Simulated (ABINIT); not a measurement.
# Beyond one shot: LaWN3 (R3m), part 2 of 3

How far does self-consistency move the gap of LaWN3 (R3m)?

ABINIT 10.8.3; PBEsol and many-body steps on it, plane waves. Known limits of the many-body steps: not at the basis limit; no spin-orbit coupling; coarse k mesh.

So far. Step 5 (evGW0, cycle 1): Against G0W0 in ABINIT (2×2×2 mesh, 63 bands, screening to 106.1 eV, Godby-Needs plasmon pole), the gap moves by +0.122 eV. This first cycle still uses the starting levels; it takes the full correction, at all points of the mesh, and its linearised value is 1.546 eV. Step 6 (evGW0, cycle 2): Against the cycle before, the gap moves by −0.074 eV.

### 7. evGW0, cycle 3

Level of this step: evGW0 on PBEsol, plane waves, norm-conserving pseudopotentials (ABINIT).

File run.abi:

```
acell 3*1.0 Angstrom
rprim 
  2.851274172693 1.646183911121 2.354208060912
  -2.851274172693 1.646183911121 2.354208060912
  -0.000000000000 -3.292367822292 2.354208060877
ntypat 3
znucl 57 74 7
natom 5
typat 1 2 3 3 3
xred 
  0.045418000000 0.045418000000 0.045418000000
  0.550814000000 0.550814000000 0.550814000000
  0.086918000000 0.595930000000 0.595930000000
  0.595930000000 0.595930000000 0.086918000000
  0.595930000000 0.086918000000 0.595930000000
pp_dirpath "pseudos"
pseudos "La.upf, W.upf, N.upf"
ecut 50
ngkpt 2 2 2
nshiftk 1
shiftk 0 0 0
kptopt 1
chksymbreak 0
istwfk *1
occopt 1
irdwfk 1
optdriver 4
nband 63
gwcalctyp 10
ecutsigx 50
symsigma 1
nkptgw 4
kptgw 
  0.0000000000 0.0000000000 0.0000000000
  0.5000000000 0.0000000000 0.0000000000
  0.5000000000 0.5000000000 0.0000000000
  0.5000000000 0.5000000000 0.5000000000
bdgw 
  12 26
  12 26
  12 26
  12 26
ecuteps 3.9
irdscr 1
ppmodel 1
irdqps 1
indata_prefix "in"
outdata_prefix "out"
tmpdata_prefix "tmp"
```

Run with:

```bash
$ OMP_NUM_THREADS=1 mpirun -n 8 abinit run.abi > log
```

The log of the run:

```text
.Version 10.8.3 of ABINIT. v10.8.2 released Aug 2026.

 Symmetries : space group R3 m (#160); Bravais hR (rhombohedral)
[... echo of the input left out ...]
== DATASET  1 ==================================================================
-   mpi_nproc: 8, omp_nthreads: 1 (-1 if OMP is not activated)

--- !DatasetInfo
iteration_state: {dtset: 1, }
dimensions: {natom: 5, nkpt: 4, mband: 63, nsppol: 1, nspinor: 1, nspden: 1, mpw: 7604, }
cutoff_energies: {ecut:  50.0, pawecutdg:  -1.0, }
[...]
.  kptgw no:  2; Maximum DeltaE = (  -0.002  -0.000) for band index: 14
.  kptgw no:  3; Maximum DeltaE = (   0.074   0.005) for band index:  8
.  kptgw no:  4; Maximum DeltaE = (  -0.014  -0.002) for band index: 15

== END DATASET(S) ==============================================================
================================================================================

 -outvars: echo values of variables after computation  --------
           etotal      0.0000000000E+00
            nband          63
             nkpt           4
          spgroup         160
 [... the other variables as echoed above ...]

 Calculation completed.
```

Wall time 23 s (8 MPI ranks of Intel Xeon Platinum 8375C at 2.90GHz (Ice Lake), shared host); peak memory 2.1 GiB; 2.5 min of CPU time.

Numbers from this step:

```
quasiparticle gap on the mesh                         : 1.608 eV
gap of the density functional on the mesh             : 0.8985 eV
k of the valence top                                  : 0.5, 0.5, 0.5
k of the conduction bottom                            : 0, 0, 0
least direct quasiparticle gap on the computed points : 3.018 eV
```

Against the cycle before, the gap moves by +0.014 eV.

### 8. evGW0, cycle 4

run.abi is that of step 7.

The log of the run:

```text
.Version 10.8.3 of ABINIT. v10.8.2 released Aug 2026.

 Symmetries : space group R3 m (#160); Bravais hR (rhombohedral)
[... echo of the input left out ...]
== DATASET  1 ==================================================================
-   mpi_nproc: 8, omp_nthreads: 1 (-1 if OMP is not activated)

--- !DatasetInfo
iteration_state: {dtset: 1, }
dimensions: {natom: 5, nkpt: 4, mband: 63, nsppol: 1, nspinor: 1, nspden: 1, mpw: 7604, }
cutoff_energies: {ecut:  50.0, pawecutdg:  -1.0, }
[...]
.  kptgw no:  2; Maximum DeltaE = (  -0.003   0.007) for band index: 14
.  kptgw no:  3; Maximum DeltaE = (  -0.012   0.001) for band index:  8
.  kptgw no:  4; Maximum DeltaE = (   0.012   0.000) for band index: 15

== END DATASET(S) ==============================================================
================================================================================

 -outvars: echo values of variables after computation  --------
           etotal      0.0000000000E+00
            nband          63
             nkpt           4
          spgroup         160
 [... the other variables as echoed above ...]

 Calculation completed.
```

Run time: 23 s. Hardware: 8 MPI ranks; peak memory 2.1 GiB.

Numbers from this step:

- quasiparticle gap on the mesh: 1.595 eV
- gap of the density functional on the mesh: 0.8985 eV
- k of the valence top: 0.5, 0.5, 0.5
- k of the conduction bottom: 0, 0, 0
- least direct quasiparticle gap on the computed points: 3.018 eV

Against the cycle before, the gap moves by −0.013 eV.

### 9. evGW0, cycle 5

run.abi is that of step 8.

The log of the run:

```text
.Version 10.8.3 of ABINIT. v10.8.2 released Aug 2026.

 Symmetries : space group R3 m (#160); Bravais hR (rhombohedral)
[... echo of the input left out ...]
== DATASET  1 ==================================================================
-   mpi_nproc: 8, omp_nthreads: 1 (-1 if OMP is not activated)

--- !DatasetInfo
iteration_state: {dtset: 1, }
dimensions: {natom: 5, nkpt: 4, mband: 63, nsppol: 1, nspinor: 1, nspden: 1, mpw: 7604, }
cutoff_energies: {ecut:  50.0, pawecutdg:  -1.0, }
[...]
.  kptgw no:  2; Maximum DeltaE = (   0.005  -0.000) for band index: 14
.  kptgw no:  3; Maximum DeltaE = (  -0.000   0.000) for band index:  7
.  kptgw no:  4; Maximum DeltaE = (  -0.001   0.001) for band index:  1

== END DATASET(S) ==============================================================
================================================================================

 -outvars: echo values of variables after computation  --------
           etotal      0.0000000000E+00
            nband          63
             nkpt           4
          spgroup         160
 [... the other variables as echoed above ...]

 Calculation completed.
```

Elapsed: 22 s, on 8 MPI ranks; peak memory 2.1 GiB.

This step gave:

* quasiparticle gap on the mesh: 1.600 eV
* gap of the density functional on the mesh: 0.8985 eV
* k of the valence top: 0.5, 0.5, 0.5
* k of the conduction bottom: 0, 0, 0
* least direct quasiparticle gap on the computed points: 3.018 eV

Against the cycle before, the gap moves by +0.005 eV.

### 10. Screening, 2×2×2 mesh, 63 bands, screening to 106.1 eV

This step: RPA screening on PBEsol, plane waves, norm-conserving pseudopotentials.

Changes to run.abi since step 9:

```diff
@@ -26,22 +26,13 @@
 irdwfk 1
-optdriver 4
+optdriver 3
 nband 63
+ecuteps 3.9
+inclvkb 2
+awtr 1
+symchi 1
 gwcalctyp 10
-ecutsigx 50
-symsigma 1
-nkptgw 4
-kptgw 
-  0.0000000000 0.0000000000 0.0000000000
-  0.5000000000 0.0000000000 0.0000000000
-  0.5000000000 0.5000000000 0.0000000000
-  0.5000000000 0.5000000000 0.5000000000
-bdgw 
-  12 26
-  12 26
-  12 26
-  12 26
-ecuteps 3.9
-irdscr 1
-ppmodel 1
-irdqps 1
+mbpt_sciss 1.442 eV
+nqptdm 1
+qptdm 
+  0 0 0
 indata_prefix "in"
```

The log of the run:

```text
.Version 10.8.3 of ABINIT. v10.8.2 released Aug 2026.

 Symmetries : space group R3 m (#160); Bravais hR (rhombohedral)
[... echo of the input left out ...]
== DATASET  1 ==================================================================
-   mpi_nproc: 8, omp_nthreads: 1 (-1 if OMP is not activated)

--- !DatasetInfo
iteration_state: {dtset: 1, }
dimensions: {natom: 5, nkpt: 4, mband: 63, nsppol: 1, nspinor: 1, nspden: 1, mpw: 7604, }
cutoff_energies: {ecut:  50.0, pawecutdg:  -1.0, }
electrons: {nelect:   4.00000000E+01, charge:   0.00000000E+00, occopt:   1.00000000E+00, tsmear:   1.00000000E-02, }

 SCREENING: Calculation of the susceptibility and dielectric matrices

 Based on a program developped by R.W. Godby, V. Olevano, G. Onida, and L. Reining.
 Incorporated in ABINIT by V. Olevano, G.-M. Rignanese, and M. Torrent.
.Using double precision arithmetic ; gwpc =  8

[... cell and pseudopotentials left out ...]
--------------------------------------------------------------------------------

 ==== K-mesh for the wavefunctions ====
 Number of points in the irreducible wedge :     4
[... list of points left out ...]
 Together with  6 symmetry operations and time-reversal symmetry
 yields     8 points in the full Brillouin Zone.

 ==== Q-mesh for the screening function ====
 Number of points in the irreducible wedge :     4
[... list of points left out ...]
 Together with  6 symmetry operations and time-reversal symmetry
 yields     8 points in the full Brillouin Zone.

 setmesh: FFT mesh size selected  =    32x   32x   32
          total number of points  =        32768

 vcoul_init : cutoff-mode = AUXILIARY_FUNCTION
 q-points for optical limit:   1
     1)      0.000010    0.000020    0.000030

 Dielectric matrix will be calculated only for some
 selected q points provided by the user through the input variables
 nqptdm and qptdm

- screening: taking advantage of time-reversal symmetry
- Maximum band index for partially occupied states nbvw = 20
- Remaining bands to be divided among processors   nbcw = 43
- Number of bands treated by each node ~5

 rdqps: reading QP wavefunctions of the previous step
        looking for file in_QPS
 file not found, 1st iteration initialized with KS eigenelements

 screening : performing a first self-consistency
 update of the energies in W by a scissor operator
 applying a scissor operator of [eV] :   1.442

 Number of electrons calculated from density =   40.0000; Expected =   40.0000
 average of density, n =  0.089403
 r_s =    1.3874
 omega_plasma =   28.8423 [eV]

 calculating chi0 at frequencies [eV] :
  1    0.000000E+00    0.000000E+00
  2    0.000000E+00    2.884235E+01

--------------------------------------------------------------------------------
  q-point number  1        q = ( 0.000000, 0.000000, 0.000000) [r.l.u.]
--------------------------------------------------------------------------------
[... chi0 elements left out ...]
 For q-point:  0.000010 0.000020 0.000030
  dielectric constant =   7.7819
  dielectric constant without local fields =   8.5695

  Average fulfillment of the sum rule on Im[epsilon] for q-point    1 :     46.54  [%]
[... wings left out ...]
== END DATASET(S) ==============================================================
================================================================================

 -outvars: echo values of variables after computation  --------
           etotal      0.0000000000E+00
            nband          63
             nkpt           4
          spgroup         160
 [... the other variables as echoed above ...]

 Calculation completed.
```

The job ended after 15 s (8 MPI ranks; peak memory 1.6 GiB).

Numbers from this step:

- ε∞ with local fields, on this mesh, along the program's q direction: 7.782
- the same without local fields: 8.569
- plasma frequency: 28.84 eV
- plane waves in the screening matrix: 171

This screening uses the functional's bands under a rigid shift, the mean opening of the cycle before.

### 11. Screening, 2×2×2 mesh, 63 bands, screening to 106.1 eV

This step: RPA screening on PBEsol from quasiparticle energies, plane waves, norm-conserving pseudopotentials.

Changes to run.abi since step 10:

```diff
@@ -32,7 +32,9 @@
 symchi 1
+irdqps 1
 gwcalctyp 10
-mbpt_sciss 1.442 eV
-nqptdm 1
+nqptdm 3
 qptdm 
-  0 0 0
+  0.5000000000 0.0000000000 0.0000000000
+  0.5000000000 0.5000000000 0.0000000000
+  0.5000000000 0.5000000000 0.5000000000
 indata_prefix "in"
```

File mrgscr.stdin:

```
2
merged
q0_SCR
out_SCR
1
```

Run with:

```bash
$ OMP_NUM_THREADS=1 mpirun -n 8 abinit run.abi > log; mrgscr < mrgscr.stdin
```

The log of the run:

```text
.Version 10.8.3 of ABINIT. v10.8.2 released Aug 2026.

 Symmetries : space group R3 m (#160); Bravais hR (rhombohedral)
[... echo of the input left out ...]
== DATASET  1 ==================================================================
-   mpi_nproc: 8, omp_nthreads: 1 (-1 if OMP is not activated)

--- !DatasetInfo
iteration_state: {dtset: 1, }
dimensions: {natom: 5, nkpt: 4, mband: 63, nsppol: 1, nspinor: 1, nspden: 1, mpw: 7604, }
cutoff_energies: {ecut:  50.0, pawecutdg:  -1.0, }
[...]
q-point number  1        q = ( 0.500000, 0.000000, 0.000000) [r.l.u.]
--------------------------------------------------------------------------------
[... chi0 elements left out ...]
  Average fulfillment of the sum rule on Im[epsilon] for q-point    2 :     58.75  [%]

--------------------------------------------------------------------------------
  q-point number  2        q = ( 0.500000, 0.500000, 0.000000) [r.l.u.]
--------------------------------------------------------------------------------
[... chi0 elements left out ...]
  Average fulfillment of the sum rule on Im[epsilon] for q-point    3 :     54.41  [%]

 [... 1 further q-points ...]
```

Elapsed: 11 s, on 8 MPI ranks; peak memory 1.1 GiB.

Numbers from this step:

| Item | Value |
| --- | --- |
| plasma frequency | 28.84 eV |
| plane waves in the screening matrix | 171 |

This screening reads the quasiparticle levels of the cycle before.

### 12. evGW, cycle 1

This step: evGW on PBEsol, plane waves, norm-conserving pseudopotentials.

Changes to run.abi since step 11:

```diff
@@ -26,12 +26,10 @@
 irdwfk 1
-optdriver 3
+optdriver 4
 nband 63
-ecuteps 3.9
-inclvkb 2
-awtr 1
-symchi 1
-irdqps 1
 gwcalctyp 10
-nqptdm 3
-qptdm 
+ecutsigx 50
+symsigma 1
+nkptgw 4
+kptgw 
+  0.0000000000 0.0000000000 0.0000000000
   0.5000000000 0.0000000000 0.0000000000
@@ -39,2 +37,11 @@
   0.5000000000 0.5000000000 0.5000000000
+bdgw 
+  12 26
+  12 26
+  12 26
+  12 26
+ecuteps 3.9
+irdscr 1
+ppmodel 1
+irdqps 1
 indata_prefix "in"
```

Run with:

```bash
$ OMP_NUM_THREADS=1 mpirun -n 8 abinit run.abi > log
```

The log of the run:

```text
.Version 10.8.3 of ABINIT. v10.8.2 released Aug 2026.

 Symmetries : space group R3 m (#160); Bravais hR (rhombohedral)
[... echo of the input left out ...]
== DATASET  1 ==================================================================
-   mpi_nproc: 8, omp_nthreads: 1 (-1 if OMP is not activated)

--- !DatasetInfo
iteration_state: {dtset: 1, }
dimensions: {natom: 5, nkpt: 4, mband: 63, nsppol: 1, nspinor: 1, nspden: 1, mpw: 7604, }
cutoff_energies: {ecut:  50.0, pawecutdg:  -1.0, }
[...]
.  kptgw no:  2; Maximum DeltaE = (  -0.068   0.002) for band index: 15
.  kptgw no:  3; Maximum DeltaE = (  -0.028   0.016) for band index: 13
.  kptgw no:  4; Maximum DeltaE = (  -0.086   0.002) for band index: 12

== END DATASET(S) ==============================================================
================================================================================

 -outvars: echo values of variables after computation  --------
           etotal      0.0000000000E+00
            nband          63
             nkpt           4
          spgroup         160
 [... the other variables as echoed above ...]

 Calculation completed.
```

It took 25 s on 8 MPI ranks; peak memory 2.1 GiB; 2.7 min of CPU time.

This step gave:

```yaml
quasiparticle_gap_on_the_mesh: 1.715 eV
gap_of_the_density_functional_on_the_mesh: 0.8985 eV
k_of_the_valence_top: 0.5, 0.5, 0.5
k_of_the_conduction_bottom: 0, 0, 0
least_direct_quasiparticle_gap_on_the_computed_points: 3.147 eV
```

Against G0W0 in ABINIT (2×2×2 mesh, 63 bands, screening to 106.1 eV, Godby-Needs plasmon pole), the gap moves by +0.169 eV.

### 13. Screening, 2×2×2 mesh, 63 bands, screening to 106.1 eV

This step: RPA screening on PBEsol, plane waves, norm-conserving pseudopotentials.

Changes to run.abi since step 12:

```diff
@@ -26,22 +26,13 @@
 irdwfk 1
-optdriver 4
+optdriver 3
 nband 63
+ecuteps 3.9
+inclvkb 2
+awtr 1
+symchi 1
 gwcalctyp 10
-ecutsigx 50
-symsigma 1
-nkptgw 4
-kptgw 
-  0.0000000000 0.0000000000 0.0000000000
-  0.5000000000 0.0000000000 0.0000000000
-  0.5000000000 0.5000000000 0.0000000000
-  0.5000000000 0.5000000000 0.5000000000
-bdgw 
-  12 26
-  12 26
-  12 26
-  12 26
-ecuteps 3.9
-irdscr 1
-ppmodel 1
-irdqps 1
+mbpt_sciss 1.609 eV
+nqptdm 1
+qptdm 
+  0 0 0
 indata_prefix "in"
```

The log of the run:

```text
.Version 10.8.3 of ABINIT. v10.8.2 released Aug 2026.

 Symmetries : space group R3 m (#160); Bravais hR (rhombohedral)
[... echo of the input left out ...]
== DATASET  1 ==================================================================
-   mpi_nproc: 8, omp_nthreads: 1 (-1 if OMP is not activated)

--- !DatasetInfo
iteration_state: {dtset: 1, }
dimensions: {natom: 5, nkpt: 4, mband: 63, nsppol: 1, nspinor: 1, nspden: 1, mpw: 7604, }
cutoff_energies: {ecut:  50.0, pawecutdg:  -1.0, }
[...]
[... chi0 elements left out ...]
 For q-point:  0.000010 0.000020 0.000030
  dielectric constant =   7.6320
  dielectric constant without local fields =   8.3894

  Average fulfillment of the sum rule on Im[epsilon] for q-point    1 :     46.88  [%]
[... wings left out ...]
== END DATASET(S) ==============================================================
================================================================================

 -outvars: echo values of variables after computation  --------
           etotal      0.0000000000E+00
            nband          63
             nkpt           4
          spgroup         160
 [... the other variables as echoed above ...]

 Calculation completed.
```

Run time: 15 s. Hardware: 8 MPI ranks; peak memory 1.5 GiB; 1.7 min of CPU time.

This step gave:

```yaml
eps_infinity_with_local_fields_on_this_mesh_along_the_program_s_q_direction: 7.632
the_same_without_local_fields: 8.389
plasma_frequency: 28.84 eV
plane_waves_in_the_screening_matrix: 171
```

This screening uses the functional's bands under a rigid shift, the mean opening of the cycle before.

[end of part 2 of 3]

[Paths, hosts, dates, memory and timing lines, banners, echoed tables and standing remarks are left out of the program output.]

[Logs are printed without paths, hosts, clocks, repeated set-up lines and the standing remarks that a program may print on its own settings, such as how far it seeks lower states.]

[Runs of the session that timed out or met a known fault of the program may be left out.]

[Hosts, paths, dates, database ids (printed as entryN), source tags and the programs' standing remarks are cut or masked in the printed files.]

[G0W0 gaps are taken among the corrected bands and points alone; a level outside them can change the order at an edge.]

[Where the unnamed code stands beside ABINIT at settings called matched, ABINIT's density can come from a denser mesh and the files from another edition; pairs whose starting gaps differed by over 0.03 eV were left out, so agreement reads better than it is.]
